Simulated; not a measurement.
# Bi_C in SiC (P6_3mc), charge −1, part 2 of 2

Wanted: the geometry of Bi_C at charge −1 in SiC (P6_3mc), and the states that it brings. We take a cell of 108 host atoms with 1 C taken out and 1 Bi put in.

Plane-wave PAW DFT, r2SCAN; relaxation and single points of a defect supercell at fixed charge in a uniform background.

So far: Starting point; Relaxation, r2SCAN.

## Step 3: Single point

Level of this step: plane-wave PAW DFT, r2SCAN; single point of a charged defect supercell on the structure relaxed with r2SCAN; PAW set soft_1.

Defect states can disperse in a cell of this size, so the energy is taken again at a 2×2×2 shifted mesh, on the relaxed structure. This run also reports how far each state near the gap is spread.

The sampling is now a 2×2×2 shifted mesh.

Contents of qm1.point/input.yaml:

```yaml
crystal:
  checkpoint: "../qm1.relax.run"
  host: checkpoint
total_charge: -1
basis:
  ecutwfc: 500
  xc_grid: 2
hamiltonian:
  xc: r2scan
  pseudopotentials: { kind: paw, paw: { folder: soft_1 } }
kpoints:
  mp_grid: { grid: [2, 2, 2], shift: [0.5, 0.5, 0.5] }
scf:
  occupations: { method: fermi_dirac, width: 0.01 }
  max_iter: 80
output:
  forces: true
  eigenvalues: true
  charged_corrections:
    epsilon: [7.09, 7.09, 7.35]
    static_epsilon: [10.43, 10.43, 10.95]
    defect_position: [0.555556, 0.444444, 0.541528]
  eigenstates: { localisation: true }
  populations: true
  band_densities: [{ bands: [v1, v1] }, { bands: [c1, c1] }]
  write_density: true
  write_potential: true
  volumetric_format: npy
  elf: true
checkpoint:
  read: "../qm1.relax.run"
  write: "../qm1.point.run"
  compress: false
  write_wavefunctions: false
  write_every: 100000
```

The run is started by

```
$ dft run input.yaml --threads 8 --pin off --max-ram 15073MiB --backend cpu --events-out ev --progress --plain --runs-dir out
```

Numbers of over 12 decimals in the logs are rounded to 6 here.

The program printed:

```text
[...]
crystal.checkpoint: the structure is that of <dir>, a `relax` run, at its step 8: its result, under r2scan at a charge of -1 e; 108 atoms read, 0 with a starting moment; crystal.structure_sha256 for this input is
[...]
Crystal: 108 atoms, lattice volume = 1116.095 Å³
Basis set: ecut = 500 eV, 28399 PW (Γ), exchange–correlation on 144×144×240 points (8 copies of the dense FFT grid, shifted against one another)
Bands: 330, of which v1, the nominal top of the filled ones, is band 222 counted from 1 (221 counted from 0)
Symmetry: 1 space group operations
[...]
k-points: 4 of 8 (time reversal used)
[...]
SCF iter   8: F=-60270.757419 eV  HF=-60270.757419 eV  |F-HF|=2.98e-10  |Δ(HF+E_count)|=   5.19e-8  Δρ=8.06e-7  dr2=8.78e-9  dr2_τ=6.51e-10  ethr=2.25e-11  ⟨swp⟩=13.8  Hψ=9089  notcnv=0
SCF 1 converged in 8 iterations: F = -60270.757419 eV  dr2 = 8.78e-9
[...]
SCF converged after 8 iterations
Free energy (F): -60270.757419 eV
[...]
Internal energy: -60270.757326 eV  (E = F + TS)
E sigma→0 (E₀):  -60270.757372 eV
Entropy (-TS):   -0.000093 eV (-0.001 meV/atom)
Fermi energy:    12.181363 eV
[...]
--- Forces (eV/Å), atoms counted from 1 ---
  atom   1  Si    -0.05138872     0.03139953     0.00376604
  atom   2  Si     0.01150677     0.00435787     0.04962407
  [... 8 atoms left out ...]
  atom  11  C     -0.15029654    -0.08386234    -0.13143794
  [... 11 atoms left out ...]
  atom  23  C     -0.06356825     0.08976524    -0.05693357
  [... 23 atoms left out ...]
  atom  47  C     -0.00893559     0.07283936    -0.00448180
  [... 3 atoms left out ...]
  atom  51  Si    -0.02059809     0.01033043    -0.03835135
  [... 1 atom left out ...]
  atom  53  Si     0.17393170     0.22880472     0.07887308
  [... 5 atoms left out ...]
  atom  59  Bi     0.03651592    -0.02347730     0.03847322
  [... 11 atoms left out ...]
  atom  71  C     -0.11322447     0.02392604    -0.04839349
  [... 17 atoms left out ...]
  atom  89  Si     0.20494579    -0.09965522     0.02254381
  [... 5 atoms left out ...]
  atom  95  C     -0.06019614     0.02710824     0.00065595
  [... 5 atoms left out ...]
  atom 101  Si    -0.12910287    -0.26820432     0.06727641
  [... 7 atoms left out ...]
  max |Σ_I F_I| component: 4.12e-2 eV/Å
[...]
F Makov-Payne    = n/a  (the rows are of the electrons' constant alone; dft place-levels tells what screens the charge)
[...]
--- Band table (eV) ---
[...]
[... further k-points left out ...]
--- Löwdin populations: 108 sites ---
  site symbol       q [e]
     0     Si      2.9421
     1     Si      2.9391
  [... 8 atoms left out ...]
    10      C      4.9843
  [... 11 atoms left out ...]
    22      C      4.9845
  [... 23 atoms left out ...]
    46      C      4.9861
  [... 3 atoms left out ...]
    50     Si      3.2171
  [... 1 atom left out ...]
    52     Si      3.2233
  [... 5 atoms left out ...]
    58     Bi     14.7411
  [... 11 atoms left out ...]
    70      C      4.9845
  [... 17 atoms left out ...]
    88     Si      3.2220
  [... 5 atoms left out ...]
    94      C      4.9859
  [... 5 atoms left out ...]
   100     Si      3.2234
  [... 7 atoms left out ...]
  spilling = 0.010713 (of n_electrons = 444.000000)
--- Band densities, each state counted as filled ---
  window                                       electrons  max residual (eV)  cut levels
  bands: [v1, v1]                               2.000000             2.1e-9           0
  bands: [c1, c1]                               2.000000             2.4e-4           0
```

Wall time 1.7 min (8 threads of Arm Neoverse V2, shared host); peak memory 8.3 GiB; 13 min of CPU time.

Under r2SCAN at a 2×2×2 shifted mesh the largest force component on this structure is 0.35 eV/Å, so it isn't at rest in these settings.

States next to the filling edge at the first k-point, on the run's own zero (eigenstates.tsv). The participation number counts the atoms that a state is spread over, of 108; bands count from 0.

```
spin  band  energy (eV)  occupation  participation  largest share on  share
both   216        9.214        2.00           63.7               C43   0.04
both   217        9.314        2.00           72.5               C31   0.03
both   218        9.759        2.00           16.8              Bi59   0.18
both   219       10.094        2.00           14.0              Bi59   0.20
both   220       10.299        2.00           11.9              Bi59   0.21
both   221       12.089        2.00           53.1              Si51   0.06
both   222       12.502        0.00           73.1              Si88   0.03
both   223       12.620        0.00           67.8              Si76   0.03
both   224       12.914        0.00           77.8              Si75   0.03
both   225       13.059        0.00          100.5             Si101   0.02
both   226       13.349        0.00           39.0              Si51   0.09
```

Under r2SCAN at the first k-point of a 2×2×2 shifted mesh, the highest filled state is spread over 53 of 108 atoms, and the lowest empty one, 0.41 eV above it, is spread over 73 of 108 atoms.

Löwdin populations of the atoms near the centre, and their excess over far atoms of the same element, which can also hold differences between inequivalent host sites (the log counts sites from 0):

```
 atom  distance from the centre (Å)  electrons  excess
 Bi59                          0.10     14.741       -
 Si89                          2.28      3.222   0.275
 Si53                          2.36      3.223   0.276
Si101                          2.37      3.223   0.276
 Si51                          2.46      3.217   0.270
  C95                          3.13      4.986  -0.002
  C47                          3.13      4.986  -0.001
  C11                          3.15      4.984  -0.003
```

Smooth density of the highest filled band in the ac plane at fractional y = 0.444, through the centre, with atoms of Si and C and Bi within 0.45 Å of it.

Ten steps, logarithmic in the rise over the least value, from '_' (-0.28 × 1e-2 Å⁻³) to '@' (8.95 × 1e-2 Å⁻³), each cell a mean:
```
----------------------------------------------------
----------------------------------------------------
--------------------==--------------====------------
----------------====----==++++++++==--====----------
------==========------++##%%%%%%##**==----==========
------==========------++##@@@@@@%%**==----==========
==----================--==**####++==--====--====++==
==--------------====++++==================------====
----------------------------------====--------------
----------------------====++======------------------
------==++++++++==----==++--__--====------======++==
------==++++++++====----========------====++++++++==
----------------====----------------========--------
----------------------------------------------------
----------------------------------------------------
------------------------====----==----------------==
----------------------====--------------------------
----------------------------====--------------------
----------==--------------==++++==------------====--
----------------------------------------------------
----------------------------------------------------
----------------------------------------------------
----------------------------------------------------
----------------------------------------------------
```
Columns run along a (9.2 Å), rows up along c (15.1 Å). Atoms in or near the plane, at fractional coordinates: Si at (0.22, 0.33), Si at (0.22, 0.67), C at (0.22, 0.21), C at (0.22, 0.54), Si at (0.55, 0.33), Si at (0.56, 0.70), C at (0.56, 0.21), Bi at (0.55, 0.55), Si at (0.89, 0.33), Si at (0.89, 0.67), C at (0.89, 0.21), C at (0.90, 0.54).

Smooth density of the lowest empty band in the ac plane at fractional y = 0.444, through the centre, with atoms of Si and C and Bi within 0.45 Å of it.

Ten steps, logarithmic in the rise over the least value, from '0' (0.01 × 1e-2 Å⁻³) to '9' (1.17 × 1e-2 Å⁻³), each cell a mean:
```
64578888874566666546888888
43456666542344444434667766
12223332112222211112333322
24443322113443322245543322
33445444323455544334555443
21134554420145664310234444
22113454322112333211013443
22222222332222221000111122
43334445543334432100123345
32124443223343333210122344
00134555302334443431255432
11124676421212333431146642
23333333321001111233433222
33456666541135554334566654
42357887631467776543578875
45666665434677666655666654
67787534555676447777775445
67776556555666446777766555
46656798644567677666578765
88756899888877898776578988
99864467899974467887655568
78752035788753145666520246
66544555555554455654345555
64677888865677666655788887
```
Columns run along a (9.2 Å), rows up along c (15.1 Å). Atoms in or near the plane, at fractional coordinates: Si at (0.22, 0.33), Si at (0.22, 0.67), C at (0.22, 0.21), C at (0.22, 0.54), Si at (0.55, 0.33), Si at (0.56, 0.70), C at (0.56, 0.21), Bi at (0.55, 0.55), Si at (0.89, 0.33), Si at (0.89, 0.67), C at (0.89, 0.21), C at (0.90, 0.54).

ELF in the ac plane at fractional y = 0.444, through the centre, with atoms of Si and C and Bi within 0.45 Å of it. It is the smooth field of the valence electrons, not physical close to the nuclei.

Values, 13 rows by 16 columns, each cell a mean:
```
0.42 0.44 0.19 0.04 0.09 0.34 0.46 0.28 0.06 0.05 0.24 0.45 0.37 0.11 0.03 0.16
0.76 0.79 0.40 0.06 0.18 0.66 0.83 0.56 0.11 0.08 0.47 0.82 0.73 0.25 0.05 0.31
0.47 0.49 0.25 0.06 0.13 0.37 0.46 0.37 0.34 0.35 0.36 0.45 0.41 0.16 0.06 0.21
0.61 0.61 0.54 0.24 0.40 0.61 0.60 0.64 0.40 0.38 0.62 0.60 0.61 0.45 0.22 0.50
0.44 0.43 0.47 0.48 0.44 0.45 0.32 0.43 0.56 0.57 0.45 0.32 0.44 0.44 0.49 0.46
0.38 0.36 0.72 0.55 0.71 0.38 0.28 0.39 0.21 0.21 0.39 0.29 0.35 0.72 0.54 0.73
0.48 0.45 0.63 0.47 0.61 0.44 0.44 0.44 0.31 0.31 0.45 0.48 0.44 0.63 0.46 0.63
0.50 0.50 0.32 0.14 0.23 0.39 0.41 0.34 0.21 0.21 0.34 0.42 0.40 0.24 0.14 0.31
0.66 0.66 0.56 0.30 0.41 0.67 0.63 0.65 0.35 0.35 0.64 0.63 0.67 0.43 0.30 0.54
0.24 0.21 0.61 0.75 0.69 0.35 0.15 0.47 0.74 0.75 0.51 0.16 0.31 0.68 0.76 0.64
0.54 0.50 0.77 0.42 0.65 0.68 0.40 0.75 0.55 0.50 0.76 0.42 0.64 0.70 0.39 0.76
0.40 0.41 0.24 0.18 0.19 0.33 0.44 0.29 0.18 0.17 0.27 0.44 0.36 0.20 0.18 0.22
0.81 0.83 0.43 0.07 0.20 0.70 0.86 0.61 0.13 0.10 0.54 0.85 0.75 0.26 0.05 0.35
```
Columns run along a (9.2 Å), rows up along c (15.1 Å). Atoms in or near the plane, at fractional coordinates: Si at (0.22, 0.33), Si at (0.22, 0.67), C at (0.22, 0.21), C at (0.22, 0.54), Si at (0.55, 0.33), Si at (0.56, 0.70), C at (0.56, 0.21), Bi at (0.55, 0.55), Si at (0.89, 0.33), Si at (0.89, 0.67), C at (0.89, 0.21), C at (0.90, 0.54).

From the caveats of place-levels on the r2SCAN run of this state at a 2×2×2 shifted mesh, each cut to its opening words:

- charge −1: it parts from the run at its places by a charge that spreads by about 2.8 Å along one vector (1.4 Å or more is wide), by its potential at epsilon [7.09, 7.09, [...]
- charge −1: a band-filling correction moves a carrier to the host's band edge, which changes its energy by -0.077 eV
- charge −1: the host's ions (past the first shell or, of a walk that freed a part, those that it held) aren't shown at rest: they stand up to 0.118 Å off their sites, 4.18 [...]
- charge −1: its sublattices stand up to 0.0465 Å off the host's, which by the two runs' forces adds about +0.03 eV to its energy against the host's, and moves the band [...]

## Step 4: Summary of results

```
charge                                                                 : −1
total moment                                                           : none, the run has no spin polarisation
energy gained in the first finished relaxation of this state as set up : 21.73 eV, from the randomly displaced start
largest displacement from the ideal sites                              : 0.57 Å
neighbours of Bi59                                                     : Si 2.35, Si 2.37, Si 2.37, Si 2.38, C 3.10, C 3.10, C 3.10, C 3.15, C 3.15, C 3.16, C 3.16 Å
move of Bi59 off its site                                              : 0.09 Å
highest filled state at the first k-point                              : spread over 53 of 108 atoms
lowest empty state at the first k-point                                : 0.41 eV above it, spread over 73 of 108 atoms
```

In words: At charge −1 the cell relaxes by 21.73 eV from its start (a figure that depends in part on that start) in its first finished relaxation; after the last one (r2SCAN) atoms stand up to 0.57 Å from the ideal sites; at the first k-point the highest filled state is spread over 53 of 108 atoms and the lowest empty one lies 0.41 eV above it. place-levels (r2SCAN) holds charge −1 at 0 μB (lowest) and 2 μB (0.16 eV over the lowest), and puts (0/−1) at 2.50 eV (with band filling) above the valence top, with a gap of 2.37 eV. The energy fell by 21.731 eV from the randomly displaced start; against the sites as typed, Si51 ends farthest off, by 0.57 Å, once the mean shift is taken out. Against a neutral run at the same places, place-levels reads the difference in charge as wide (2.77 Å where it is widest against the cell, wide from 1.39 Å); the carrier so read can be that of either run. Under r2SCAN at a 2×2×2 shifted mesh, the place-levels run that reads this state adds a band-filling term of -0.08 eV, which it does where it finds carriers beyond a band edge of the host. What this leaves open: r2SCAN makes the gap too small and tends to spread out bound carriers; spin–orbit coupling, which can matter with heavy atoms, is left out; force components of up to 0.35 eV/Å remain in a run at the final settings.

[Logs are printed without paths, hosts, clocks, repeated set-up lines and the standing remarks that a program may print on its own settings, such as how far it seeks lower states.]

[Hosts, paths, dates, database ids (printed as entryN), source tags and the programs' standing remarks are cut or masked in the printed files.]

[A defect's name tells the site on which it was built; relaxed atoms can leave that site.]

[For some hosts the program warned that the k-mesh of the response run may be too coarse for force constants and the static dielectric constant; such warnings are not shown here.]
